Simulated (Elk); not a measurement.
# BAs: second-harmonic generation and kin

Wanted: χ(2) of BAs below and across the gap.

Calculated with Elk 11.2.3 (patched build); DFT, PBE, all-electron APW+lo, Dirac cores, scalar-relativistic bands, independent-particle optical response without local fields.

## Step 1: Set-up

It takes space group F-43m (No. 216, cubic). Conventional cell: a = 4.777 Å, b = 4.777 Å, c = 4.777 Å, α = 90.00°, β = 90.00°, γ = 90.00°. Nearest to As lie 4 B at 2.07 Å. Nearest to B lie 4 As at 2.07 Å. Farther neighbours are not listed.

Coordinates:

```cif
data_structure
_symmetry_space_group_name_H-M 'F-43m'
_symmetry_Int_Tables_number 216
_cell_length_a 4.7770
_cell_length_b 4.7770
_cell_length_c 4.7770
_cell_angle_alpha 90.000
_cell_angle_beta 90.000
_cell_angle_gamma 90.000
_cell_volume 109.01
loop_
_atom_site_label
_atom_site_type_symbol
_atom_site_symmetry_multiplicity
_atom_site_Wyckoff_symbol
_atom_site_fract_x
_atom_site_fract_y
_atom_site_fract_z
_atom_site_occupancy
As1 As 4 c 0.25000 0.25000 0.25000 1
B1 B 4 a 0.00000 0.00000 0.00000 1
```

## Step 2: Ground state

First the ground state: is it a metal or has it a gap?

This step: DFT, PBE, all-electron APW+lo, Dirac cores, scalar-relativistic bands, ground state (Elk 11.2.3 (patched build)).

elk.in

```
tasks
  0
  120

xctype
  20

nempty
  14

lorbcnd
  .true.

rgkmax
  7.0

swidth
  0.0018375

maxscl
  100

epsengy
  1e-05

sppath
  './'

avec
  0.000000000000 4.513610848669 4.513610848669
  4.513610848669 0.000000000000 4.513610848669
  4.513610848669 4.513610848669 0.000000000000

atoms
  2
  'As.in'
  1
  0.750000000000 0.750000000000 0.750000000000   0.000 0.000 0.000
  'B.in'
  1
  0.000000000000 0.000000000000 0.000000000000   0.000 0.000 0.000

ngridk
  12 12 12
```

Launch:

```bash
OMP_NUM_THREADS=4 elk
```

Numbers of over 12 decimals in the logs are rounded to 6 here.

Output:

```text
┌─────────────────────────┐
│ Elk code version 11.2.3 │
└─────────────────────────┘

All units are atomic (Hartree, Bohr, etc.)

┌─────────────────────────────────────────────────┐
│ Ground-state run starting from atomic densities │
└─────────────────────────────────────────────────┘

Lattice vectors :
   0.000000000       4.513610849       4.513610849
   4.513610849       0.000000000       4.513610849
   4.513610849       4.513610849       0.000000000

Reciprocal lattice vectors :
 -0.6960264761      0.6960264761      0.6960264761
[...]
species : 1 (As)
   atom 1                    :    31.14782461     (  0.4734187921E-03)
  species : 2 (B)
   atom 1                    :    3.624722898     (  0.1879674291E-03)
 total in muffin-tins        :    34.77254751
 total calculated charge     :    37.99967049
 total charge                :    38.00000000
 error                       :   0.3295094009E-03

┌──────────────────────────────┐
│ Self-consistent loop stopped │
└──────────────────────────────┘

Warning : core states of species 1 leak from the muffin-tin :   0.4734187921E-03

Warning : core states of species 2 leak from the muffin-tin :   0.1879674291E-03

Wrote STATE.OUT
[key lines of the parts left out:]
total energy                :     -2285.9474260258
```

Wall time 23 s (4 threads of Arm Neoverse V1, shared host); peak memory 0.09 GiB; 83 s of CPU time.

Numbers from this step:

| Property | Result |
| --- | --- |
| total energy | -2286 Ha |
| Fermi energy | 8.502 eV |
| DOS at the Fermi level | 1.46e-6 states/eV/cell |
| gap on the k-mesh | 1.196 eV |
| direct gap on the mesh | 3.281 eV |

There is a gap, 1.20 eV on this mesh (points off the mesh can give less).

## Step 3: Independent particles

With the density converged, the vertical transitions are summed over the zone.

This step: DFT, PBE, all-electron APW+lo, Dirac cores, scalar-relativistic bands, independent-particle optical response without local fields (Elk 11.2.3 (patched build)).

Edit elk.in of step 2 so:

```diff
@@ -1,4 +1,6 @@
 tasks
-  0
-  120
+  121
+
+optcomp
+  1 1
 
@@ -17,9 +19,7 @@
 swidth
-  0.0018375
+  0.0036749
 
-maxscl
-  100
-
-epsengy
-  1e-05
+wplot
+  400 100 0
+  0.0 0.80849
```

Launch:

```bash
OMP_NUM_THREADS=4 elk
```

Output:

```text
┌─────────────────────────────────┐
│ Elk code version 11.2.3 started │
└─────────────────────────────────┘

Info(readinput): the functional depends on the density's gradient
 muffin-tin radial points multiplied by    2.00000
 (not where nrmtscf is given)

┌────────────────────┐
│ Current task : 121 │
└────────────────────┘
Info(checkmt): changed muffin-tin radius of species 1 (As) from   2.4000 to   2.2051
Info(checkmt): changed muffin-tin radius of species 2 (B) from   1.8000 to   1.6538

Info(findsymcrys): atomic basis shift (lattice) :
  0.2500000000      0.2500000000      0.2500000000
See GEOMETRY.OUT for new atomic positions

Info(dielectric):
 dielectric tensor written to EPSILON_ij.OUT
 optical conductivity written to SIGMA_ij.OUT
 for components
  i = 1, j = 1

┌──────────────────┐
│ Elk code stopped │
└──────────────────┘
```

Elapsed: 2.3 s, on 4 threads; peak memory 0.04 GiB.

Read-outs, printed or worked out from the files:

```
electronic dielectric constant ε∞, mean over x, y and z (by symmetry where fewer were run) : 10.07
main peak of Im epsilon, first axis                                                        : 5.547 eV
```

The Im ε, E ∥ x has structure finer than the step of the table below, so its rows give means over 0.5 eV, whole bins alone (the curve runs from 0 to 21.9 eV). Peaks (eV: height): 5.56: 42.7, 6.55: 27.2.

Values under the direct gap are tails of Lorentzian lines. Table of Im ε, E ∥ x by photon energy; means over each step:

```
photon energy (eV)  Im ε, E ∥ x
               0.5       0.0319
               1.0       0.0683
               1.5        0.116
               2.0        0.187
               2.5        0.322
               3.0        0.849
               3.5         4.10
               4.0         9.59
               4.5         13.0
               5.0         18.2
               5.5         30.9
               6.0         15.1
               6.5         21.5
               7.0         10.8
               7.5         7.43
               8.0         5.04
               8.5         3.99
               9.0         5.08
               9.5         3.13
              10.0         2.30
              10.5         1.41
              11.0         1.60
              11.5         1.84
              12.0         1.49
              12.5         1.36
              13.0        0.966
              13.5         1.08
              14.0         1.09
              14.5        0.670
              15.0        0.734
              15.5        0.682
              16.0        0.532
              16.5        0.608
              17.0        0.458
              17.5        0.472
              18.0        0.396
              18.5        0.408
              19.0        0.427
              19.5        0.346
              20.0        0.296
              20.5        0.203
              21.0        0.231
              21.5        0.201
```

## Step 4: Second-harmonic generation

The second-order response, which needs sums over three bands.

This step: DFT, PBE, all-electron APW+lo, Dirac cores, scalar-relativistic bands, independent-particle second-harmonic generation (Elk 11.2.3 (patched build)).

Edit elk.in of step 3 so:

```diff
@@ -1,6 +1,6 @@
 tasks
-  121
+  125
 
 optcomp
-  1 1
+  1 2 3
 
@@ -19,7 +19,7 @@
 swidth
-  0.0036749
+  0.0018375
 
 wplot
-  400 100 0
-  0.0 0.80849
+  240 100 0
+  0.0 0.2205
```

Launch:

```bash
OMP_NUM_THREADS=4 elk
```

Output:

```text
┌─────────────────────────────────┐
│ Elk code version 11.2.3 started │
└─────────────────────────────────┘

Info(readinput): the functional depends on the density's gradient
 muffin-tin radial points multiplied by    2.00000
 (not where nrmtscf is given)

┌────────────────────┐
│ Current task : 125 │
└────────────────────┘
Info(checkmt): changed muffin-tin radius of species 1 (As) from   2.4000 to   2.2051
Info(checkmt): changed muffin-tin radius of species 2 (B) from   1.8000 to   1.6538

Info(findsymcrys): atomic basis shift (lattice) :
  0.2500000000      0.2500000000      0.2500000000
See GEOMETRY.OUT for new atomic positions

Info(nonlinopt):
 Following the convention in Phys. Rev. B 48, 11705 (1993) and
 Phys. Rev. B 53, 10751 (1996), the second-order response
 functions χ_II(-2ω;ω,ω), η_II(-2ω;ω,ω) and i/2ω σ_II(-2ω;ω,ω)
 were written to the files CHI_II_2WWW_abc.OUT,
 ETA_II_2WWW_abc.OUT and SIGMA_II_2WWW_abc.OUT, respectively

 The total second-order response function χ(-2ω;ω,ω) was
 written to the file CHI_2WWW_abc.OUT

 This was done for Cartesian components :
  a = 1, b = 2, c = 3

┌──────────────────┐
│ Elk code stopped │
└──────────────────┘
```

Elapsed: 2.5 s, on 4 threads; peak memory 0.04 GiB.

Numbers from this step:

| Quantity | Value |
| --- | --- |
| largest chi(2) component at low energy | 37.67 pm/V |
| largest chi(2) at a resonance | 470.5 pm/V |

The |χ(2)(−2ω;ω,ω)|, xyz by pump photon energy:

pump photon energy (eV), |χ(2)(−2ω;ω,ω)|, xyz (pm/V) and a bar:
```
     0.25         38 
     0.50         41 
     0.75         45 #
     1.00         54 ##
     1.25         68 ###
     1.50         96 #####
     1.75        240 ##################
     2.00        383 ##############################
     2.25        165 ###########
     2.50        284 #####################
     2.75        274 #####################
     3.00        363 ############################
     3.25        332 ##########################
     3.50        298 #######################
     3.75        285 ######################
     4.00         72 ###
     4.25         85 ####
     4.50         97 #####
     4.75         96 #####
     5.00         36 
     5.25         46 #
     5.50         93 #####
     5.75         65 ##
```

## Step 5: Summary of results

```
electronic dielectric constant ε∞, mean over x, y and z (by symmetry where fewer were run) (independent particles) : 10.1
main peak of Im epsilon, first axis                                                                                : 5.55 eV
largest chi(2) component at low energy (second-harmonic generation, xyz)                                           : 37.7 pm/V
```

**Reading.** The largest component at low energy is 37.7 pm/V; the highest resonance of the components run reaches 470 pm/V on the program's fine grid, a height that hangs on mesh and broadening. Excitons and phonon-assisted transitions are missing, and so are local fields; PBE gaps are as a rule too small, which pulls the onset down and ε∞ up. The sum runs over mesh points, so small or evenly spaced maxima can still be ripples of the mesh. These are independent-particle sums without local fields or excitons, and a gap that is too small makes χ(2) too large.

[Machine, clock and banner lines and Python warnings are left out of the logs.]

[Logs are printed without paths, hosts, clocks, repeated set-up lines and the standing remarks that a program may print on its own settings, such as how far it seeks lower states.]

[Hosts, paths, dates, database ids (printed as entryN), source tags and the programs' standing remarks are cut or masked in the printed files.]
